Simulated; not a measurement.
# fcc Cu(111) / fcc Al(111) interface, two mixed layers, 2x2: specific resistance

What does intermixing do to the resistance of the fcc Cu(111) / fcc Al(111) interface, two mixed layers, 2x2? Experiment: current-perpendicular-to-plane resistances of sputtered multilayers at 4.2 K give 2AR = 2.15 ± 0.4 fΩ m² (J. Bass, CPP magnetoresistance of magnetic multilayers: a critical review, arXiv:1511.07387 (2015), Table 10). Those interfaces are textured, rough and intermixed over some layers.

Calculated with an electronic-structure code; plane-wave DFT, PBE, PAW files; ballistic transport by layer matching (Landauer), zero bias.

### Step 1. Set-up

The cell holds 72 atoms: 36 Cu and 36 Al. Cell: a = 5.419 Å, b = 5.419 Å, c = 40.199 Å, α = 90.0°, β = 90.0°, γ = 120.0°. It derives from Cu and Al. Regions: Cu, 36 atoms (34 Cu and 2 Al); Al, 36 atoms (2 Cu and 34 Al). The structure's axis is c.

### Step 2. Transmission: mixed layers, first draw

Sputtered interfaces are intermixed. The two layers next to the interface are filled half and half at random in a 2×2 cell. Energies from -0.06 to 0.06 eV in steps of 0.04 eV are too few for the program's thermal sum, so it prints no conductance; for a metal the transmission near the Fermi level serves, at a fraction of the cost.

Contents of input.yaml:

```yaml
crystal:
  lattice:
    - [5.4185097668, 0.0, 0.0]
    - [-2.7092548834, 4.6925671087, 0.0]
    - [0.0, 0.0, 40.199172872]
  atoms:
    - { symbol: Cu, position: [0.0, 0.0, 0.0248761337] }
    - { symbol: Cu, position: [0.0, 0.5, 0.0248761337] }
    - { symbol: Cu, position: [0.5, 0.0, 0.0248761337] }
    - { symbol: Cu, position: [0.5, 0.5, 0.0248761337] }
    - { symbol: Cu, position: [0.1666666667, 0.3333333333, 0.0710932686] }
    - { symbol: Cu, position: [0.1666666667, 0.8333333333, 0.0710932686] }
    - { symbol: Cu, position: [0.6666666667, 0.3333333333, 0.0710932686] }
    - { symbol: Cu, position: [0.6666666667, 0.8333333333, 0.0710932686] }
    - { symbol: Cu, position: [0.3333333333, 0.1666666667, 0.1173104034] }
    - { symbol: Cu, position: [0.3333333333, 0.6666666667, 0.1173104034] }
    - { symbol: Cu, position: [0.8333333333, 0.1666666667, 0.1173104034] }
    - { symbol: Cu, position: [0.8333333333, 0.6666666667, 0.1173104034] }
    - { symbol: Cu, position: [0.0, 0.0, 0.1635275382] }
    - { symbol: Cu, position: [0.0, 0.5, 0.1635275382] }
    - { symbol: Cu, position: [0.5, 0.0, 0.1635275382] }
    - { symbol: Cu, position: [0.5, 0.5, 0.1635275382] }
    - { symbol: Cu, position: [0.1666666667, 0.3333333333, 0.209744673] }
    - { symbol: Cu, position: [0.1666666667, 0.8333333333, 0.209744673] }
    - { symbol: Cu, position: [0.6666666667, 0.3333333333, 0.209744673] }
    - { symbol: Cu, position: [0.6666666667, 0.8333333333, 0.209744673] }
    - { symbol: Cu, position: [0.3333333333, 0.1666666667, 0.2559618079] }
    - { symbol: Cu, position: [0.3333333333, 0.6666666667, 0.2559618079] }
    - { symbol: Cu, position: [0.8333333333, 0.1666666667, 0.2559618079] }
    - { symbol: Cu, position: [0.8333333333, 0.6666666667, 0.2559618079] }
    - { symbol: Cu, position: [0.0, 0.0, 0.3021789427] }
    - { symbol: Cu, position: [0.0, 0.5, 0.3021789427] }
    - { symbol: Cu, position: [0.5, 0.0, 0.3021789427] }
    - { symbol: Cu, position: [0.5, 0.5, 0.3021789427] }
    - { symbol: Cu, position: [0.1666666667, 0.3333333333, 0.3483960775] }
    - { symbol: Cu, position: [0.1666666667, 0.8333333333, 0.3483960775] }
    - { symbol: Cu, position: [0.6666666667, 0.3333333333, 0.3483960775] }
    - { symbol: Cu, position: [0.6666666667, 0.8333333333, 0.3483960775] }
    - { symbol: Cu, position: [0.3333333333, 0.1666666667, 0.3946132123] }
    - { symbol: Cu, position: [0.3333333333, 0.6666666667, 0.3946132123] }
    - { symbol: Al, position: [0.8333333333, 0.1666666667, 0.3946132123] }
    - { symbol: Al, position: [0.8333333333, 0.6666666667, 0.3946132123] }
    - { symbol: Cu, position: [0.0, 0.0, 0.4501687679] }
    - { symbol: Al, position: [0.0, 0.5, 0.4501687679] }
    - { symbol: Al, position: [0.5, 0.0, 0.4501687679] }
    - { symbol: Cu, position: [0.5, 0.5, 0.4501687679] }
    - { symbol: Al, position: [0.1666666667, 0.3333333333, 0.5150627442] }
    - { symbol: Al, position: [0.1666666667, 0.8333333333, 0.5150627442] }
    - { symbol: Al, position: [0.6666666667, 0.3333333333, 0.5150627442] }
    - { symbol: Al, position: [0.6666666667, 0.8333333333, 0.5150627442] }
    - { symbol: Al, position: [0.3333333333, 0.1666666667, 0.5799567205] }
    - { symbol: Al, position: [0.3333333333, 0.6666666667, 0.5799567205] }
    - { symbol: Al, position: [0.8333333333, 0.1666666667, 0.5799567205] }
    - { symbol: Al, position: [0.8333333333, 0.6666666667, 0.5799567205] }
    - { symbol: Al, position: [0.0, 0.0, 0.6448506967] }
    - { symbol: Al, position: [0.0, 0.5, 0.6448506967] }
    - { symbol: Al, position: [0.5, 0.0, 0.6448506967] }
    - { symbol: Al, position: [0.5, 0.5, 0.6448506967] }
    - { symbol: Al, position: [0.1666666667, 0.3333333333, 0.709744673] }
    - { symbol: Al, position: [0.1666666667, 0.8333333333, 0.709744673] }
    - { symbol: Al, position: [0.6666666667, 0.3333333333, 0.709744673] }
    - { symbol: Al, position: [0.6666666667, 0.8333333333, 0.709744673] }
    - { symbol: Al, position: [0.3333333333, 0.1666666667, 0.7746386493] }
    - { symbol: Al, position: [0.3333333333, 0.6666666667, 0.7746386493] }
    - { symbol: Al, position: [0.8333333333, 0.1666666667, 0.7746386493] }
    - { symbol: Al, position: [0.8333333333, 0.6666666667, 0.7746386493] }
    - { symbol: Al, position: [0.0, 0.0, 0.8395326256] }
    - { symbol: Al, position: [0.0, 0.5, 0.8395326256] }
    - { symbol: Al, position: [0.5, 0.0, 0.8395326256] }
    - { symbol: Al, position: [0.5, 0.5, 0.8395326256] }
    - { symbol: Al, position: [0.1666666667, 0.3333333333, 0.9044266019] }
    - { symbol: Al, position: [0.1666666667, 0.8333333333, 0.9044266019] }
    - { symbol: Al, position: [0.6666666667, 0.3333333333, 0.9044266019] }
    - { symbol: Al, position: [0.6666666667, 0.8333333333, 0.9044266019] }
    - { symbol: Al, position: [0.3333333333, 0.1666666667, 0.9693205782] }
    - { symbol: Al, position: [0.3333333333, 0.6666666667, 0.9693205782] }
    - { symbol: Al, position: [0.8333333333, 0.1666666667, 0.9693205782] }
    - { symbol: Al, position: [0.8333333333, 0.6666666667, 0.9693205782] }
kpoints:
  mp_grid: { grid: [5, 5, 1] }
hamiltonian:
  xc: pbe
scf:
  occupations: { method: fermi_dirac, width: 0.1 }
output:
  transmission:
    leads: [[12, 16], [52, 56]]
    kmesh: [16, 16]
    e_range: [-0.06, 0.06]
    de: 0.04
  write_potential: true
  write_density: true
  volumetric_format: npy
  elf: true
```

Command:

```console
> dft run input.yaml --threads 4 --pin off --max-ram 15360MiB --backend cpu --events-out ev --progress --plain --runs-dir out
```

Numbers of over 12 decimals in the logs are rounded to 6 here.

What it wrote:

```text
Engine: dft, aarch64-unknown-linux-gnu
Pseudopotentials: kind: paw
Pseudopotential: Cu, paw, valence charge 19, recommended cutoff 420 eV (normal), Cu.paw
Pseudopotential: Al, paw, valence charge 3, recommended cutoff 420 eV (normal), Al.paw
Functional definition: PBE
  parameter kappa = 0.804
  parameter beta = 0.066725
  exchange = pbe_x(kappa = kappa, mu = beta*pi^2/3)
  correlation = pbe_c(beta = beta)
Crystal: 72 atoms, lattice volume = 1022.133 Å³
Basis set: ecut = 420 eV, 19881 PW (Γ)
Bands: 476, of which v1, the nominal top of the filled ones, is band 396 counted from 1 (395 counted from 0)
Symmetry: 1 space group operations
Space group: P1 (ITA 1), of the structure as read, at distance tolerance 1.0e-4 Å
k-points: 13 of 25 (time reversal used)
Non-local potential: Cu, projectors of the file, l = 0: 3, l = 1: 2, l = 2: 3, l = 3: 1
Non-local potential: Al, projectors of the file, l = 0: 2, l = 1: 2, l = 2: 1
PAW form: soft (Blöchl's): semilocal exchange-correlation on the pseudo side does not see the compensation charge
PAW one-centre angular grid: Cu, 590 points (default); XC on 64 Gauss nodes
PAW one-centre angular grid: Al, 110 points (default); XC on 64 Gauss nodes
Initial density: superposition of atomic densities (neutral atoms: chi_scale 0, normalization atom), corrected by the library's trained network
Initial wavefunctions: pseudopotential atomic-orbital guess
Functional: x = pbe(κ = 0.804, μ = 0.219515), c = pbe(β = 0.066725)
SCF iter   1: F=—  HF=-257852.766442 eV  |F-HF|=—  |Δ(HF+E_count)|=         —  Δρ=3.89e-3  dr2=1.16e1  ethr=1.77e-3  ⟨swp⟩=5.2  Hψ=23000  notcnv=0  defer=388
preconditioner: auto → Kerker (q_TF=auto, 2.615 Å⁻¹)  [metal: Δε(μ)=0.016 eV  Ē_g=6.661 eV  σ=0.100 eV  W_gap=0.04  n_scr=296 (ndim 8)  ℏωp=26.1 eV  f_vac=0.000  D(μ)=23.90/eV (n_scr^D=140)]
SCF iter   2: F=—  HF=-257852.732970 eV  |F-HF|=—  |Δ(HF+E_count)|=   3.35e-2  Δρ=1.54e-3  dr2=5.62e0  ethr=1.47e-3  ⟨swp⟩=1.0  Hψ=7124  notcnv=0  defer=395
SCF iter   3: F=—  HF=-257852.710542 eV  |F-HF|=—  |Δ(HF+E_count)|=   2.24e-2  Δρ=2.76e-3  dr2=1.84e0  ethr=7.10e-4  ⟨swp⟩=1.0  Hψ=5702  notcnv=0  defer=405
SCF iter   4: F=—  HF=-257852.691690 eV  |F-HF|=—  |Δ(HF+E_count)|=   1.89e-2  Δρ=3.44e-4  dr2=4.88e-2  ethr=2.32e-4  ⟨swp⟩=1.0  Hψ=5702  notcnv=0  defer=405
SCF iter   5: F=—  HF=-257852.691427 eV  |F-HF|=—  |Δ(HF+E_count)|=   2.63e-4  Δρ=1.92e-4  dr2=1.41e-3  ethr=6.16e-6  ⟨swp⟩=1.0  Hψ=5702  notcnv=0  defer=405
SCF iter   6: F=—  HF=-257852.691391 eV  |F-HF|=—  |Δ(HF+E_count)|=   3.59e-5  Δρ=1.27e-4  dr2=4.12e-4  ethr=1.78e-7  ⟨swp⟩=2.0  Hψ=7442  notcnv=0  defer=405
SCF iter   7: F=—  HF=-257852.691352 eV  |F-HF|=—  |Δ(HF+E_count)|=   3.89e-5  Δρ=4.53e-5  dr2=3.32e-4  ethr=5.20e-8  ⟨swp⟩=2.1  Hψ=7741  notcnv=0  defer=405
SCF iter   8: F=—  HF=-257852.691318 eV  |F-HF|=—  |Δ(HF+E_count)|=   3.45e-5  Δρ=1.66e-5  dr2=4.10e-5  ethr=4.19e-8  ⟨swp⟩=1.0  Hψ=5702  notcnv=0  defer=405
SCF iter   9: F=—  HF=-257852.691991 eV  |F-HF|=—  |Δ(HF+E_count)|=   6.73e-4  Δρ=5.72e-6  dr2=5.17e-6  ethr=5.18e-9  ⟨swp⟩=1.0  Hψ=6188  notcnv=0  defer=411
SCF iter  10: F=—  HF=-257852.691991 eV  |F-HF|=—  |Δ(HF+E_count)|=   2.31e-8  Δρ=8.54e-6  dr2=1.09e-6  ethr=6.53e-10  ⟨swp⟩=2.0  Hψ=8897  notcnv=0  defer=411
SCF iter  11: F=—  HF=-257852.691991 eV  |F-HF|=—  |Δ(HF+E_count)|=   1.07e-7  Δρ=1.44e-6  dr2=1.37e-7  ethr=1.38e-10  ⟨swp⟩=2.0  Hψ=10604  notcnv=0  defer=411
SCF iter  12: F=-257852.691991 eV  HF=-257852.691991 eV  |F-HF|=1.72e-8  |Δ(HF+E_count)|=   6.72e-9  Δρ=4.77e-7  dr2=1.34e-8  ethr=1.26e-11  ⟨swp⟩=10.3  Hψ=23334  notcnv=0
SCF 1 converged in 12 iterations: F = -257852.691991 eV  dr2 = 1.34e-8
  greatest PAW one-centre occupation: 1.000 electrons in one spin orbital (limit 2), on the Cu atom at site 39 (counted from 0), in its partial waves of l = 0
transmission: 422 of 4160 steps passed
transmission: 832 of 4160 steps passed
[...]
transmission: 4160 of 4160 steps passed
SCF converged after 12 iterations
Free energy (F): -257852.691991 eV
Harris-Foulkes:  -257852.691991 eV  (|F-HF|=1.72e-8)
Internal energy: -257851.894994 eV  (E = F + TS)
E sigma→0 (E₀):  -257852.293493 eV
Entropy (-TS):   -0.796997 eV (-11.069 meV/atom)
Fermi energy:    11.605732 eV
--- Per-component energies (eV) ---
  E_band       = -15812.257621
  E_kinetic    = 11633.008457
  E_local      = -3010034.324898  (includes V_loc(G=0)·N_el)
  E_nonlocal   = 14409.311465
  E_hartree    = 1494893.796499
  E_xc         = -4659.538653
  E_vxc        = -5209.672651  (∫ρ·V_xc dr)
  E_paw        = -76689.133844  (= ΣΔE_a)
  E_vpaw       = -16398.200859  (= ΣTr[D̂ρ^β])
  E_aug_tail   = 0.010685  (compensation charges beyond the density's cutoff)
  E_ewald      = 1312594.975294
  E_smearing   = -0.796997  (= −TS)
  E_closure    = -0.000000  (closes the sum)
  Σ components = -257852.691991   (vs F -257852.691991, Δ=0.00e0)
--- Band table (eV; the first three rows and the last of 13) ---
  k-point 0: bands = [... 392 lower, 10.6946, 10.7371, 10.7806, 11.0280, 11.0830, 11.1083, 11.1409, 11.1622, ... 76 higher]
  k-point 1: bands = [... 392 lower, 10.9831, 11.0240, 11.0659, 11.0833, 11.1004, 11.1801, 11.2520, 11.3292, ... 76 higher]
  k-point 2: bands = [... 392 lower, 11.6414, 11.7469, 11.7569, 11.8018, 11.8666, 11.9828, 12.0047, 12.1779, ... 76 higher]
  k-point 12: bands = [... 392 lower, 11.6597, 11.6994, 11.7209, 11.7644, 11.7963, 11.9217, 12.0167, 12.0392, ... 76 higher]
--- Transmission ---
  basis      : 223 plane waves across, 32 finite elements along
  points     : 130, standing for a mesh of 16 x 16
  energies   : 4 from -0.060000 to 0.060000 eV about the Fermi level, 0.040000 eV apart; the leads are filled to 0.000000 eV, and channels, transmission and decay are at -0.020000 eV
  crystal 0  : Cu4, at the sites [12, 16], period 1.8579 Å, over 14.86 Å; its Hamiltonian steps by up to 7.7 meV
    offset         : up to 0.0000 Å between an atom of the period and one for which it stands
    channels       : 3.718750e0 a spin
    conductance    : none, the energies end too early or step too widely for 300 K: set another output.transmission.e_range or a lower de, or, where they end at an eighth of basis.ecutwfc, a higher one
  crystal 1  : Al4, at the sites [52, 56], period 2.6087 Å, over 20.87 Å; its Hamiltonian steps by up to 18.1 meV
    offset         : up to 0.0000 Å between an atom of the period and one for which it stands
    channels       : 4.738281e0 a spin
    conductance    : none, the energies end too early or step too widely for 300 K: set another output.transmission.e_range or a lower de, or, where they end at an eighth of basis.ecutwfc, a higher one
  junction   : crystal 0 to crystal 1, 8.20 to 27.92 Å
    transmission   : 2.746405e0 a spin
    conductance    : none, the energies end too early or step too widely for 300 K: set another output.transmission.e_range or a lower de, or, where they end at an eighth of basis.ecutwfc, a higher one
```

Run time: 22 min. Hardware: 4 threads of Arm Neoverse V1, shared host; peak memory 9.6 GiB; 86 min of CPU time.

This step gave:

| Quantity | Value |
| --- | --- |
| free energy | -257852.6920 eV |
| energy at zero smearing | -257852.2935 eV |
| Fermi energy | 11.61 eV |
| cell area | 25.43 Å² |
| transmission per spin nearest the Fermi level | 2.746 |
| open channels per spin nearest the Fermi level | 3.719 |
| open channels per spin, upper lead | 4.738 |
| step of the lead's potential | 7.7 meV |
| step of the upper lead's potential | 18.1 meV |

Per spin. Table of transmission, zone mean by energy, zero at the Fermi level:

```tsv
energy (eV)	transmission, zone mean
-0.0600	2.69
-0.0200	2.75
0.0200	2.75
0.0600	2.74
```

Per spin. Table of open channels, zone mean by energy, zero at the Fermi level:

```tsv
energy (eV)	lead	upper lead
-0.0600	3.58	4.74
-0.0200	3.72	4.74
0.0200	3.72	4.83
0.0600	3.72	4.83
```

Transmission over k1 and k2. At -0.0200 eV from the Fermi level (the log's summary may quote the solved energy on the other side of it).

Ten even steps from '0' (0.96) to '9' (3.60):
```
8978668797757667
7787868887766476
6987788767967557
6687356446867677
6668544444866666
7988741314788877
7787543002457877
9987450030054789
7778754200345787
7778887413147889
6666668444445866
6776768644653786
6755769767887789
7674667788868787
8766757797866879
9876667797766678
```
Columns: k1 (b1) from -0.5 to 0.438; rows upwards: k2 (b2) from -0.5 to 0.438.

Open channels over k1 and k2. At -0.0200 eV from the Fermi level (the log's summary may quote the solved energy on the other side of it).

Values, 16 rows by 16 columns:
```
4.00 4.00 4.00 4.00 3.00 3.00 4.00 4.00 4.00 4.00 4.00 3.00 3.00 3.00 3.00 4.00
4.00 4.00 4.00 4.00 4.00 3.00 4.00 4.00 4.00 4.00 4.00 3.00 3.00 3.00 3.00 3.00
3.00 4.00 4.00 4.00 4.00 4.00 4.00 4.00 4.00 4.00 4.00 3.00 3.00 3.00 3.00 3.00
3.00 3.00 4.00 4.00 4.00 4.00 4.00 4.00 4.00 4.00 4.00 3.00 3.00 3.00 3.00 3.00
3.00 3.00 3.00 4.00 4.00 4.00 4.00 4.00 4.00 4.00 4.00 3.00 3.00 3.00 3.00 3.00
4.00 4.00 4.00 4.00 4.00 4.00 4.00 4.00 4.00 4.00 4.00 4.00 4.00 4.00 4.00 4.00
4.00 4.00 4.00 4.00 4.00 4.00 4.00 4.00 4.00 4.00 4.00 4.00 4.00 4.00 4.00 4.00
4.00 4.00 4.00 4.00 4.00 4.00 4.00 4.00 4.00 4.00 4.00 4.00 4.00 4.00 4.00 4.00
4.00 4.00 4.00 4.00 4.00 4.00 4.00 4.00 4.00 4.00 4.00 4.00 4.00 4.00 4.00 4.00
4.00 4.00 4.00 4.00 4.00 4.00 4.00 4.00 4.00 4.00 4.00 4.00 4.00 4.00 4.00 4.00
3.00 3.00 3.00 3.00 3.00 3.00 4.00 4.00 4.00 4.00 4.00 4.00 4.00 4.00 3.00 3.00
3.00 3.00 3.00 3.00 3.00 3.00 4.00 4.00 4.00 4.00 4.00 4.00 4.00 4.00 4.00 3.00
3.00 3.00 3.00 3.00 3.00 3.00 4.00 4.00 4.00 4.00 4.00 4.00 4.00 4.00 4.00 4.00
4.00 3.00 3.00 3.00 3.00 3.00 4.00 4.00 4.00 4.00 4.00 3.00 4.00 4.00 4.00 4.00
4.00 4.00 3.00 3.00 3.00 3.00 4.00 4.00 4.00 4.00 4.00 3.00 3.00 4.00 4.00 4.00
4.00 4.00 4.00 3.00 3.00 3.00 4.00 4.00 4.00 4.00 4.00 3.00 3.00 3.00 4.00 4.00
```
Columns: k1 (b1) from -0.5 to 0.438; rows upwards: k2 (b2) from -0.5 to 0.438.

Valence density in the ca plane at fractional y = 0.000, with atoms of Cu and Al within 0.2 Å of it. It is the smooth field of the valence electrons, not physical close to the nuclei.

Values in e/Å³, 8 rows by 16 columns, each cell a mean:
```
 0  0  0  1 12  1  0  0  0  1 12  0  0  0  0  0
 1  0  1  0  0  0  1  0  0  0  0  0  0  0  0  0
 0  0  1  0  1  0  1  0  0  0  0  0  0  0  0  0
 0  0  0  1 23  1  0  0  0  0  0  0  0  0  0  0
 0  0  0  1 12  1  0  0  0  0  0  0  0  0  0  0
 1  0  1  0  0  0  1  0  1  0  0  0  0  0  0  0
 0  0  1  0  1  0  0  0  0  0  1  0  0  0  0  0
 0  0  0  1 23  1  0  0  0  2 22  0  0  0  0  0
```
Columns run along c (16.0 Å, from fractional 0.20 to 0.59 of the cell), rows up along a (5.4 Å). Atoms in or near the plane, at fractional coordinates: Cu at (0.30, 0.00), Cu at (0.30, 0.50), Cu at (0.45, 0.00), Al at (0.45, 0.50).

Electrostatic potential energy in the ca plane at fractional y = 0.000, with atoms of Cu and Al within 0.2 Å of it. With pseudopotentials it is smooth inside the atoms' cores, unlike the true potential.

Values in eV, 8 rows by 16 columns, each cell a mean:
```
 11  13  12   2 -28   6  11  11   9   0 -28   8  10  10  13   9
  1   8   0  10   8   9   0   4   1  11   7  12   3   3  10  -1
  5   9   4   9   0   9   4   6   3   8   2  11   5   5  11   2
 12  14  13  -1 -34   4  13  12  11   2   0   5  11  11  13  10
 11  13  12   2 -28   6  12  12  11   3  -2   7  10  10  13   9
  1   8   0  10   8   9   0   6   2  11   6  12   3   3  10  -1
  5   9   4   9   0   9   4   8   5  10   0  12   5   5  11   2
 12  14  13  -1 -34   4  13  13  12  -3 -34   6  11  11  13  10
```
Columns run along c (16.0 Å, from fractional 0.20 to 0.59 of the cell; values clipped at the 3rd and 97th percentile), rows up along a (5.4 Å). Atoms in or near the plane, at fractional coordinates: Cu at (0.30, 0.00), Cu at (0.30, 0.50), Cu at (0.45, 0.00), Al at (0.45, 0.50).

ELF in the ca plane at fractional y = 0.000, with atoms of Cu and Al within 0.2 Å of it. It is the smooth field of the valence electrons, not physical close to the nuclei.

Values, 8 rows by 16 columns, each cell a mean:
```
0.22 0.22 0.21 0.21 0.39 0.22 0.22 0.43 0.54 0.25 0.39 0.22 0.61 0.55 0.32 0.65
0.17 0.19 0.17 0.20 0.20 0.20 0.19 0.49 0.47 0.37 0.27 0.31 0.53 0.58 0.50 0.58
0.18 0.20 0.17 0.20 0.19 0.20 0.19 0.46 0.50 0.54 0.48 0.46 0.58 0.58 0.46 0.61
0.25 0.23 0.23 0.22 0.54 0.23 0.23 0.33 0.48 0.44 0.12 0.50 0.64 0.51 0.28 0.63
0.22 0.22 0.21 0.21 0.39 0.22 0.20 0.23 0.28 0.43 0.17 0.51 0.63 0.54 0.32 0.65
0.17 0.19 0.17 0.20 0.20 0.20 0.17 0.20 0.17 0.38 0.52 0.43 0.52 0.58 0.50 0.57
0.18 0.20 0.17 0.20 0.19 0.20 0.17 0.21 0.18 0.23 0.21 0.28 0.56 0.59 0.45 0.61
0.25 0.23 0.23 0.22 0.54 0.22 0.23 0.29 0.36 0.23 0.54 0.22 0.61 0.52 0.28 0.64
```
Columns run along c (16.0 Å, from fractional 0.20 to 0.59 of the cell), rows up along a (5.4 Å). Atoms in or near the plane, at fractional coordinates: Cu at (0.30, 0.00), Cu at (0.30, 0.50), Cu at (0.45, 0.00), Al at (0.45, 0.50).

Over the solved energies the transmission per spin lies between 2.69 and 2.75, out of 3.68 channels of the lead on average (up to 3.72).

### Step 3. Resistance: mixed layers, first draw

This step: plane-wave DFT, PBE, PAW files; ballistic transport by layer matching (Landauer), zero bias; specific resistance of one interface, 1/T less the mean of the leads' 1/N.

This step gave:

* area resistance: 0.4140 fΩ m²
* T over the leads' mean channel count: 0.6446
* twice the interface resistance (2AR, or 2AR* for magnets): 0.8280 fΩ m²

Twice the interface resistance is 0.828 fΩ m² here, against 2.15 measured.

By hand, with T and the leads' channels N averaged over the energies near the Fermi level: RA = A (h/2e²)(1/T − ½[1/N₁ + 1/N₂]) = 25.43×10⁻²⁰ m² × 12 906 Ω × (1/2.729 − ½[1/3.684 + 1/4.785]) = 0.414 fΩ m².

(Part 1 of 2 ends here.)

[Logs are printed without paths, hosts, clocks, repeated set-up lines and the standing remarks that a program may print on its own settings, such as how far it seeks lower states.]

[Hosts, paths, dates, database ids (printed as entryN), source tags and the programs' standing remarks are cut or masked in the printed files.]
